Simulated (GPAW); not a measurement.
## BaO (P6_3/mmc): G0W0 on several meshes in GPAW

How does the mesh move the gap of BaO (P6_3/mmc)?

Method: LDA and many-body steps on it, plane waves, in GPAW 26.7.0.

### Step 1. Set-up

Symmetry: P6_3/mmc, No. 194, hexagonal system. The conventional cell has a = 3.819 Å, b = 3.819 Å, c = 6.654 Å, α = 90.00°, β = 90.00°, γ = 120.00°. Nearest to Ba lie 6 O at 2.76 Å. Nearest to O lie 6 Ba at 2.76 Å. Farther neighbours and most contacts between anions are not listed.

As a file:

```xyz
4
Lattice="3.8186 0.0000 0.0000 -1.9093 3.3070 0.0000 0.0000 0.0000 6.6542" Properties=species:S:1:pos:R:3 pbc="T T T"
Ba    0.0000    2.2047    1.6635
Ba    1.9093    1.1023    4.9906
O     0.0000    0.0000    3.3271
O     0.0000    0.0000    0.0000
```

The cell and positions are those that the Materials Project relaxed with its own functionals (PBE, PBE+U or r2SCAN), kept fixed. This is not the form that BaO usually takes at ambient conditions. Spin-orbit coupling is left out unless a step names it.

### Step 2. Empty states on the mesh, 3×3×2 mesh, 396 bands

This step: GPAW 26.7.0; DFT, LDA, plane waves, PAW.

The sums over transitions need many empty states on a uniform mesh; this step solves for them.

Input file run.py:

```python
import json
import numpy as np
from gpaw.mpi import world
from gpaw import GPAW

calc = GPAW('gs.gpw').fixed_density(kpts={'size': (3, 3, 2), 'gamma': True},
    parallel={'domain': 1, 'band': 1},
    txt='nscf.txt')
calc.diagonalize_full_hamiltonian(nbands=396)
calc.write('full.gpw', mode='all')
res = {}
kpts = calc.get_ibz_k_points()
res['kpts'] = kpts
res['eigenvalues'] = [calc.get_eigenvalues(kpt=k) for k in range(len(kpts))]
res['n_electrons'] = calc.get_number_of_electrons()

if world.rank == 0:
    with open('result.json', 'w') as f:
        json.dump(res, f, default=lambda x: x.tolist())
```

On the command line:

```sh
mpirun -n 4 gpaw python run.py
```

Numbers of over 12 decimals in the logs are rounded to 6 here.

The log of the run:

```text
Diagonalizing LCAO Hamiltonian
Converting LCAO to pw mode
convergence criteria:
- Maximum integral of absolute [eigenst]ate change: 4e-08 eV^2 / valence electron
maximum number of iterations: 100

SCF iterations
|iter     |     time |      energy | eigst |  dens |
|iter:   1|  |             | +1.73 |       |
|iter:   2|  |             | +0.18 |       |
|iter:   3|  |             | -1.00 |       |
[...]
|iter:  20|  |             | -7.17 |       |
|iter:  21|  |             | -7.36 |       |
|iter:  22|  |             | -7.47c|       |
SCF steps: 22
  __  _  _
 | _ |_)|_||  |
 |__||  | ||/\| - 26.7.0

Input parameters:
  mode=PW(ecut=600.0),
  convergence={'density': 1e-06, 'bands': -3},
  gpts=array([24, 24, 40]),
  kpts=MonkhorstPack(size=(3, 3, 2), gamma=True),
  maxiter=100,
  nbands=24,
  occupations=Occupations(name='fermi-dirac', width=0.001, fixmagmom=False),
  parallel={'domain': 1, 'band': 1},
  xc=XC(name='LDA')
Matrix size: 2829x2829
# Writing to full.gpw (mode='all')
  [... matrices ...]

timing:  # [seconds]
  Total: 40.460  # ━━━━━━━━━━━━━━━━━━━━━━━━━━━━━━━━━━━━━━━━━━━━━━━━━━━━━━━━━━
```

Elapsed: 46 s, on 4 MPI ranks of Arm Neoverse V2, shared host; peak memory 2.7 GiB.

This step gave:

```
gap                                                           : 2.568 eV
k of the valence top                                          : 0, 0, 0
k of the conduction bottom                                    : 0.3333, 0, 0
least direct gap                                              : 2.715 eV
k points computed                                             : 6
lowest point of the top converged band, above the valence top : 146.4272 eV
```

On this mesh the gap is 2.568 eV.

### Step 3. 3×3×2

G0W0 replaces the xc potential by the self-energy, built once from these orbitals. Only a window of levels is corrected, while the sums run over the empty bands that the input names.

This step: G0W0 on LDA, plane waves, PAW.

Input file run.py:

```python
import json
import numpy as np
from gpaw.mpi import world
from gpaw.response.g0w0 import G0W0

gw = G0W0('full.gpw',
    filename='gw',
    kpts=[0, 2],
    bands=(14, 18),
    ecut=48,
    nbands=63,
    integrate_gamma='WS',
    ppa=True)
gw.calculate()
res = {mode: {k: v for k, v in r.items() if k != 'sigma_eskwn'}
       for mode, r in gw.all_results.items()}

if world.rank == 0:
    with open('result.json', 'w') as f:
        json.dump(res, f, default=lambda x: x.tolist())
```

On the command line:

```sh
mpirun -n 4 gpaw python run.py
```

The log of the run:

```text
Using integrator: PointIntegrator
FrequencyGridDescriptor(from 0.000+0.000j to 0.000+27.211j eV, 2 points)
Nonperiodic BCs:  [False False False]
Using integrator: PointIntegrator
FrequencyGridDescriptor(from 0.000+0.000j to 0.000+27.211j eV, 2 points)
Nonperiodic BCs:  [False False False]
  ___  _ _ _
 |   || | | |
 | | || | | |
 |__ ||_____|
 |___|

BZ k-points: Symmetries present (total): 12

  [... matrices ...]
18 k-points: 3 x 3 x 2 Monkhorst-Pack grid + [0.000000,0.000000,1/4]
6 k-points in the irreducible part of the Brillouin zone
       k-points in crystal coordinates                weights
   0:     0.00000000    0.00000000    0.00000000          1/18
   1:     0.00000000    0.00000000    0.50000000          1/18
   2:     0.33333333    0.00000000    0.00000000          6/18
   3:     0.33333333    0.00000000    0.50000000          6/18
   4:     0.33333333    0.33333333    0.00000000          2/18
   5:     0.33333333    0.33333333    0.50000000          2/18

Distributing spins, k-points and bands (1 x 2 x 4) over 4 processes
Number of blocks: 1

Quasi particle states:
k-points (IBZ indices): [0, 2]
Band range: (14, 18)
  [... matrices ...]
Computational parameters:
Plane wave cut-off: 48 eV
Number of bands: 63
Coulomb cutoff: None
Broadening: 0.1 eV

fxc modes: GW
Kernel: RPA
Using Godby-Needs plasmon-pole approximation:
  Fitting energy: i*E0, E0 = 1.000 Hartree
Summing all q:

Calculating screened Coulomb potential
No Coulomb truncation
FrequencyGridDescriptor(from 0.000+0.000j to 0.000+27.211j eV, 2 points)
Removing empty qpoint cache files...

Calculating chi0 body with:
    Ground state adapter containing:
    Number of spins: 1
    Number of kpoints: 18
    Number of irreducible kpoints: 6
    Number of completely occupied states: 16
    Number of partially occupied states: 16
    Occupied states memory: 5.625 M / cpu

    Linear response parametrization:
    q_c: [0.0, 0.0, 0.0]
    Number of frequency points: 2
    Planewave cutoff: 48.0
    Number of bands: 63
    Number of planewaves: 67
    Broadening (eta): 1e-06
    comm.size: 4
    kncomm.size: 4
    blockcomm.size: 1

    Memory estimate of potentially large arrays:
        chi0_wGG: 0.136993 M / cpu
Integrating chi0 body.

Symmetries of q_c:
    Direct symmetries (Uq -> q): 12
    Indirect symmetries (TUq -> q): 0
In total 12 allowed symmetries.

  [... matrices ...]
6 groups of equivalent kpoints. 66.666667% reduction.

Integral kind: response function
Integrating chi0 head and wings.

Symmetries of q_c:
    Direct symmetries (Uq -> q): 12
    Indirect symmetries (TUq -> q): 0
In total 12 allowed symmetries.

  [... matrices ...]
6 groups of equivalent kpoints. 66.666667% reduction.

Integral kind: response function wings

Calculating chi0 body with:
    Ground state adapter containing:
    Number of spins: 1
    Number of kpoints: 18
    Number of irreducible kpoints: 6
    Number of completely occupied states: 16
    Number of partially occupied states: 16
    Occupied states memory: 5.625 M / cpu

[... the further q-points ...]

Results:
f:      Occupation numbers
eps:     KS-eigenvalues [eV]
vxc:     KS vxc [eV]
exx:     Exact exchange [eV]
sigma:   Self-energies [eV]
dsigma:  Self-energy derivatives
Z:       Renormalization factors
qp:      QP-energies [eV]

k-point 0 (0): (0.000, 0.000, 0.000)                GW
band       f     eps     vxc     exx   sigma  dsigma       Z      qp
                                                                   GW
  14   1.000   6.040 -18.847 -23.913   4.891  -0.310   0.763   5.907
  15   1.000   6.910 -19.995 -24.660   4.705  -0.301   0.769   6.940
  16   0.000   9.842 -11.048  -6.228  -3.573  -0.183   0.845  10.896
  17   0.000  10.720 -12.889  -8.188  -3.084  -0.214   0.824  12.053

k-point 1 (2): (0.333, 0.000, 0.000)                GW
band       f     eps     vxc     exx   sigma  dsigma       Z      qp
                                                                   GW
  14   1.000   6.481 -19.472 -24.278   4.708  -0.299   0.770   6.405
  15   1.000   6.762 -19.959 -24.688   4.732  -0.300   0.769   6.764
  16   0.000   9.477 -10.801  -5.919  -3.452  -0.182   0.846  10.686
  17   0.000  11.606 -13.793  -8.873  -3.127  -0.216   0.823  13.082
```

It took 9.8 s on 4 MPI ranks; peak memory 1.3 GiB.

Numbers from this step:

```yaml
g0w0_gap_on_the_points_computed: 3.746 eV
least_direct_g0w0_gap_on_the_computed_points: 3.923 eV
z_at_the_valence_top: 0.7685
z_at_the_conduction_bottom: 0.8457
starting_gap_on_the_mesh: 2.568 eV
k_of_the_valence_top: 0, 0, 0
k_of_the_conduction_bottom: 0.3333, 0, 0
```

The gap on the mesh goes from 2.57 eV to 3.75 eV, a correction of +1.18 eV.

### Step 4. Empty states on the mesh, 6×6×4 mesh, 73 bands

This step: DFT, LDA, plane waves, PAW.

Input file run.py:

```python
import json
import numpy as np
from gpaw.mpi import world
from gpaw import GPAW

calc = GPAW('gs.gpw').fixed_density(kpts={'size': (6, 6, 4), 'gamma': True},
    nbands=85,
    convergence={'bands': 73},
    txt='nscf.txt')
calc.write('full.gpw', mode='all')
res = {}
kpts = calc.get_ibz_k_points()
res['kpts'] = kpts
res['eigenvalues'] = [calc.get_eigenvalues(kpt=k) for k in range(len(kpts))]
res['n_electrons'] = calc.get_number_of_electrons()

if world.rank == 0:
    with open('result.json', 'w') as f:
        json.dump(res, f, default=lambda x: x.tolist())
```

On the command line:

```sh
mpirun -n 4 gpaw python run.py
```

The log of the run:

```text
Diagonalizing LCAO Hamiltonian
Converting LCAO to pw mode
convergence criteria:
- Maximum integral of absolute [eigenst]ate change: 4e-08 eV^2 / valence electron
maximum number of iterations: 100

SCF iterations
|iter     |     time |      energy | eigst |  dens |
|iter:   1|  |             | +3.86 |       |
|iter:   2|  |             | +2.63 |       |
|iter:   3|  |             | +1.50 |       |
[...]
|iter:  11|  |             | -6.13 |       |
|iter:  12|  |             | -6.82 |       |
|iter:  13|  |             | -7.41c|       |
SCF steps: 13
  __  _  _
 | _ |_)|_||  |
 |__||  | ||/\| - 26.7.0

Input parameters:
  mode=PW(ecut=600.0),
  convergence={'bands': 73},
  gpts=array([24, 24, 40]),
  kpts=MonkhorstPack(size=(6, 6, 4), gamma=True),
  maxiter=100,
  nbands=85,
  occupations=Occupations(name='fermi-dirac', width=0.001, fixmagmom=False),
  parallel={},
  xc=XC(name='LDA')
# Writing to full.gpw (mode='all')
  [... matrices ...]

timing:  # [seconds]
  Total: 0.054  # ━━━━━━━━━━━━━━━━━━━━━━━━━━━━━━━━━━━━━━━━━━━━━━━━━━━━━━━━━━━
```

Run time: 33 s. Hardware: 4 MPI ranks; peak memory 0.89 GiB.

Numbers from this step:

```yaml
gap: 2.300 eV
k_of_the_valence_top: 0, 0, 0
k_of_the_conduction_bottom: 0.5, 0.5, 0
least_direct_gap: 2.367 eV
k_points_computed: 24
lowest_point_of_the_top_converged_band_above_the_valence_top: 37.41 eV
```

On this mesh the gap is 2.300 eV.

### Step 5. 6×6×4

This step: G0W0 on LDA, plane waves, PAW.

Input file run.py:

```python
import json
import numpy as np
from gpaw.mpi import world
from gpaw.response.g0w0 import G0W0

gw = G0W0('full.gpw',
    filename='gw',
    kpts=[0, 21],
    bands=(14, 18),
    ecut=48,
    nbands=63,
    integrate_gamma='WS',
    ppa=True)
gw.calculate()
res = {mode: {k: v for k, v in r.items() if k != 'sigma_eskwn'}
       for mode, r in gw.all_results.items()}

if world.rank == 0:
    with open('result.json', 'w') as f:
        json.dump(res, f, default=lambda x: x.tolist())
```

On the command line:

```sh
mpirun -n 4 gpaw python run.py
```

The log of the run:

```text
Using integrator: PointIntegrator
FrequencyGridDescriptor(from 0.000+0.000j to 0.000+27.211j eV, 2 points)
Nonperiodic BCs:  [False False False]
Using integrator: PointIntegrator
FrequencyGridDescriptor(from 0.000+0.000j to 0.000+27.211j eV, 2 points)
Nonperiodic BCs:  [False False False]
  ___  _ _ _
 |   || | | |
 | | || | | |
 |__ ||_____|
 |___|

BZ k-points: Symmetries present (total): 12

  [... matrices ...]
144 k-points: 6 x 6 x 4 Monkhorst-Pack grid + [1/12,1/12,1/8]
24 k-points in the irreducible part of the Brillouin zone
       k-points in crystal coordinates                weights
   0:     0.00000000    0.00000000    0.00000000          1/144
   1:     0.00000000    0.00000000    0.25000000          2/144
   2:     0.00000000    0.00000000    0.50000000          1/144
[...]
9:     0.33333333   -0.16666667    0.50000000          6/144
          ...
  23:     0.50000000    0.50000000    0.50000000          3/144

Distributing spins, k-points and bands (1 x 2 x 4) over 4 processes
Number of blocks: 1

Quasi particle states:
k-points (IBZ indices): [0, 21]
Band range: (14, 18)
  [... matrices ...]
Computational parameters:
Plane wave cut-off: 48 eV
Number of bands: 63
Coulomb cutoff: None
Broadening: 0.1 eV

fxc modes: GW
Kernel: RPA
Using Godby-Needs plasmon-pole approximation:
  Fitting energy: i*E0, E0 = 1.000 Hartree
Summing all q:

Calculating screened Coulomb potential
No Coulomb truncation
FrequencyGridDescriptor(from 0.000+0.000j to 0.000+27.211j eV, 2 points)
Removing empty qpoint cache files...

Calculating chi0 body with:
    Ground state adapter containing:
    Number of spins: 1
    Number of kpoints: 144
    Number of irreducible kpoints: 24
    Number of completely occupied states: 16
[...]
q_c: [1.3877787807814457e-17, 1.3877787807814457e-17, 0.0]
    Number of frequency points: 2
    Planewave cutoff: 48.0
    Number of bands: 63
    Number of planewaves: 67
    Broadening (eta): 1e-06
    comm.size: 4
    kncomm.size: 4
    blockcomm.size: 1

    Memory estimate of potentially large arrays:
        chi0_wGG: 0.136993 M / cpu
Integrating chi0 body.

Symmetries of q_c:
    Direct symmetries (Uq -> q): 12
    Indirect symmetries (TUq -> q): 0
In total 12 allowed symmetries.

  [... matrices ...]
24 groups of equivalent kpoints. 83.333333% reduction.

Integral kind: response function
Integrating chi0 head and wings.

Symmetries of q_c:
    Direct symmetries (Uq -> q): 12
    Indirect symmetries (TUq -> q): 0
In total 12 allowed symmetries.

  [... matrices ...]
24 groups of equivalent kpoints. 83.333333% reduction.

Integral kind: response function wings

Calculating chi0 body with:
    Ground state adapter containing:
    Number of spins: 1
    Number of kpoints: 144
    Number of irreducible kpoints: 24
    Number of completely occupied states: 16
    Number of partially occupied states: 16
[... the further q-points ...]

Results:
f:      Occupation numbers
eps:     KS-eigenvalues [eV]
vxc:     KS vxc [eV]
exx:     Exact exchange [eV]
sigma:   Self-energies [eV]
dsigma:  Self-energy derivatives
Z:       Renormalization factors
qp:      QP-energies [eV]

k-point 0 (0): (0.000, 0.000, 0.000)                GW
band       f     eps     vxc     exx   sigma  dsigma       Z      qp
                                                                   GW
  14   1.000   6.040 -18.847 -23.893   4.860  -0.306   0.766   5.898
  15   1.000   6.910 -19.995 -24.660   4.695  -0.298   0.770   6.933
  16   0.000   9.842 -11.048  -6.295  -3.500  -0.181   0.847  10.902
[...]
k-point 1 (21): (0.500, 0.500, 0.000)                GW
band       f     eps     vxc     exx   sigma  dsigma       Z      qp
                                                                   GW
[...]
16   0.000   9.209 -10.718  -5.914  -3.374  -0.180   0.848  10.422
  17   0.000  11.689 -11.838  -6.762  -3.425  -0.181   0.847  13.086
```

Wall time 2.3 min (4 MPI ranks); peak memory 2.1 GiB; 9.2 min of CPU time.

Numbers from this step:

* G0W0 gap on the points computed: 3.489 eV
* least direct G0W0 gap on the computed points: 3.578 eV
* Z at the valence top: 0.7703
* Z at the conduction bottom: 0.8477
* starting gap on the mesh: 2.300 eV
* k of the valence top: 0, 0, 0
* k of the conduction bottom: 0.5, 0.5, 0

Against G0W0 in GPAW (3×3×2 mesh, 63 bands, screening to 48 eV, Godby-Needs plasmon pole), the gap moves by −0.257 eV.

### Step 6. The runs together

Times are wall times on 4 MPI ranks of Arm Neoverse V2, shared host, good to a factor of about two.

```tsv
run	mesh	bands	screening cutoff (eV)	DFT gap (eV)	gap on the mesh (eV)	direct (eV)	time
3×3×2	3×3×2	63	48	2.568	3.746	3.923	9.8 s
6×6×4	6×6×4	63	48	2.300	3.489	3.578	2.3 min
```

### Step 7. What came out

```
3×3×2        : 3.746 eV
6×6×4        : 3.489 eV
known limits : not at the basis limit; no spin-orbit coupling; coarse k mesh
```

6×6×4: −0.257 eV against 3×3×2, −0.268 eV of it in the start. Bands and cutoff are finite, so the gap is not at the basis limit. The miss can reach some tenths of an eV and take either sign; the mesh is an error of its own. These stock PAW sets were not made for GW. In the G0W0 runs levels were corrected at 2 k points alone, so a gap called «on the mesh» is the least over those, and an edge elsewhere would be missed. A denser mesh or path gives a starting gap of 2.30 eV: the GW mesh misses a band edge, so its gaps are not the fundamental one. The 3×3×2 mesh is coarse for this cell, which bears on the long-range parts of exchange and screening. The many-body steps are scalar-relativistic: spin-orbit coupling is not in them.

[Paths, hosts, dates, memory and timing lines, banners, echoed tables and standing remarks are left out of the program output.]

[Logs are printed without paths, hosts, clocks, repeated set-up lines and the standing remarks that a program may print on its own settings, such as how far it seeks lower states.]

[Runs of the session that timed out or met a known fault of the program may be left out.]

[Hosts, paths, dates, database ids (printed as entryN), source tags and the programs' standing remarks are cut or masked in the printed files.]
